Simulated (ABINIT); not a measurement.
CO2 (P4_2/mnm), treated twice.

It takes space group P4_2/mnm (No. 136, tetragonal). Conventional cell: a = 4.227 Å, b = 4.227 Å, c = 4.688 Å, α = 90.00°, β = 90.00°, γ = 90.00°. Nearest to C lie 2 O at 1.17 Å. Nearest to O lie 1 C at 1.17 Å. Farther neighbours and most contacts between anions are not listed.

```xyz
6
Lattice="4.2272 0.0000 0.0000 0.0000 4.2272 0.0000 0.0000 0.0000 4.6878" Properties=species:S:1:pos:R:3 pbc="T T T"
C     2.1136    2.1136    2.3439
C     0.0000    0.0000    0.0000
O     1.2886    2.9386    2.3439
O     2.9386    1.2886    2.3439
O     0.8250    0.8250    0.0000
O     3.4022    3.4022    0.0000
```

The cell and positions are those that the Materials Project relaxed with its own functionals (PBE, PBE+U or r2SCAN), kept fixed.

The first (ABINIT, G0W0 on LDA, norm-conserving files, 2×2×2 mesh, 71 bands, screening to 106.1 eV, Godby-Needs plasmon pole) moved the gap on the mesh from 6.32 eV to 10.14 eV.

**Question.** What gap does the second give (ABINIT, evGW0 on LDA, norm-conserving files, 2×2×2 mesh, 71 bands, screening to 106.1 eV, Godby-Needs plasmon pole, carried to self-consistency)?

10.54 eV, that is +0.41 eV from the first. Updating the levels in G widens the gap a little.

The 2×2×2 mesh is coarse for this cell, which bears on the long-range parts of exchange and screening.

Wall times in the study that this comes from, which may hold more runs than are used here (ABINIT, LDA, CO2, 6 atoms, cutoff 37 Ha), all on 8 MPI ranks of Arm Neoverse V2, shared host:

| run | k-mesh | bands | screening cutoff | frequencies | runs | wall time |
| --- | --- | --- | --- | --- | --- | --- |
| SCF | 6×6×4 | – | – | – | 1 | 20 s |
| states at fixed density | 2×2×2 | 77 | – | – | 1 | 12 s |
| screening | 2×2×2 | 71 | 3.9 Ha | plasmon pole | 1 | 6.1 s |
| G0W0 self-energy | 2×2×2 | 71 | 3.9 Ha | plasmon pole | 1 | 2.8 s |
| evGW0 self-energy, one cycle | 2×2×2 | 71 | 3.9 Ha | plasmon pole | 3 | 18 to 19 s each |

Each time is that of one step. Some steps read the files of earlier runs, which need not all be listed here.

[Paths, hosts, dates, memory and timing lines, banners, echoed tables and standing remarks are left out of the program output.]

[Logs are printed without paths, hosts, clocks, repeated set-up lines and the standing remarks that a program may print on its own settings, such as how far it seeks lower states.]

[Runs of the session that timed out or met a known fault of the program may be left out.]

[Hosts, paths, dates, database ids (printed as entryN), source tags and the programs' standing remarks are cut or masked in the printed files.]

[G0W0 gaps are taken among the corrected bands and points alone; a level outside them can change the order at an edge.]

[Where the unnamed code stands beside ABINIT at settings called matched, ABINIT's density can come from a denser mesh and the files from another edition; pairs whose starting gaps differed by over 0.03 eV were left out, so agreement reads better than it is.]
